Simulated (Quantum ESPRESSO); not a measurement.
A computed O K-edge spectrum of one site in a crystal of O, Sr, Ta and Y, with its zero at a photon energy of about 528.2 eV (raw 537.2 eV, less 8.9 eV of added terms; PBEsol puts this hole about 2 eV below PBE, itself good to a few eV). Method: Quantum ESPRESSO XSpectra, PBEsol, full core hole (charged cell) in a small cell, dipole transitions, broadening that rises with energy, without spin-orbit coupling.

Energy from the lowest empty level; intensity scaled to a mean of 1 over the first 20 eV:

```
E (eV)  intensity
 -2.00       0.05
 -1.25       0.08
 -0.50       0.16
  0.25       0.61
  1.00       1.57
  1.75       0.97
  2.50       1.90
  3.25       1.55
  4.00       1.15
  4.75       1.25
  5.50       1.44
  6.25       1.22
  7.00       1.22
  7.75       1.35
  8.50       1.28
  9.25       1.07
 10.00       0.97
 10.75       0.95
 11.50       0.87
 12.25       0.77
 13.00       0.72
 13.75       0.71
 14.50       0.71
 15.25       0.69
 16.00       0.67
 16.75       0.67
 17.50       0.67
 18.25       0.67
 19.00       0.66
 19.75       0.65
 20.50       0.65
 21.25       0.65
 22.00       0.66
 22.75       0.69
 23.50       0.72
 24.25       0.76
 25.00       0.79
 25.75       0.81
 26.50       0.80
 27.25       0.78
 28.00       0.75
 28.75       0.72
 29.50       0.70
 30.25       0.70
 31.00       0.70
 31.75       0.70
```

Question: What surroundings does the absorber have?

A K edge sees empty p states; the first features are O p mixed into the empty d states of the Ta and Y neighbours, and the broad ones above probably into the cations' higher empty bands. It is atom 9 of Sr2YTaO6 (I4/m), with 1 Ta at 1.99 Å and 1 Y at 2.21 Å (linear, site symmetry 4). Its main maxima below 24 eV lie at 0.9 eV (1.62), 2.5 eV (1.90), 5.4 eV (1.45) and 8.0 eV (1.36). A near-edge spectrum doesn't fix the structure by itself; it is matched against candidates. The crystal has 2 inequivalent O sites and not all are shown here, while a measurement adds them all. The holes are only 5.8 Å apart, so the shape is probably not converged with cell size; no larger cell was run here. Lifetime broadening is put in by hand, and intensities beyond about 20 eV depend on it and on the partial waves; weight that the partial waves miss at high energy is lost. The structure is a computed Materials Project entry and may be a hypothetical form.

What the underlying runs cost (PBEsol, Sr2YTaO6, 10 atoms, cutoff 50 Ry), on shared hosts:

| program | run | k-mesh | core hole | hardware | wall time |
| --- | --- | --- | --- | --- | --- |
| Quantum ESPRESSO's pw.x | SCF | 7×7×7 | – | 4 MPI ranks of Intel Xeon 6975P-C (Granite Rapids) | 4.1 min |
| Quantum ESPRESSO's pw.x | SCF | 4×4×4 | FCH | 4 MPI ranks of Intel Xeon 6975P-C (Granite Rapids) | 35 s |
| Quantum ESPRESSO's xspectra.x | a stored spectrum broadened anew | 5×5×5 | FCH | 1 thread of Intel Xeon 6975P-C (Granite Rapids) | 3.6 s |

Each time is that of one step. Some steps read the files of earlier runs, which need not all be listed here.

[Banner, clock and machine lines of the logs are left out without a mark of their own.]

[Logs are printed without paths, hosts, clocks, repeated set-up lines and the standing remarks that a program may print on its own settings, such as how far it seeks lower states.]

[Hosts, paths, dates, database ids (printed as entryN), source tags and the programs' standing remarks are cut or masked in the printed files.]

[Lists of maxima count a maximum above −3 eV only where it reaches 4 % of the highest in the window and stands out from its surroundings by 2 % of it (1.5 % where it reaches 55 %); shoulders and weaker maxima are passed over, and of the rest the first, up to two pre-edge ones and the few strongest are named.]

[This study's Quantum ESPRESSO runs used version 7.5.]
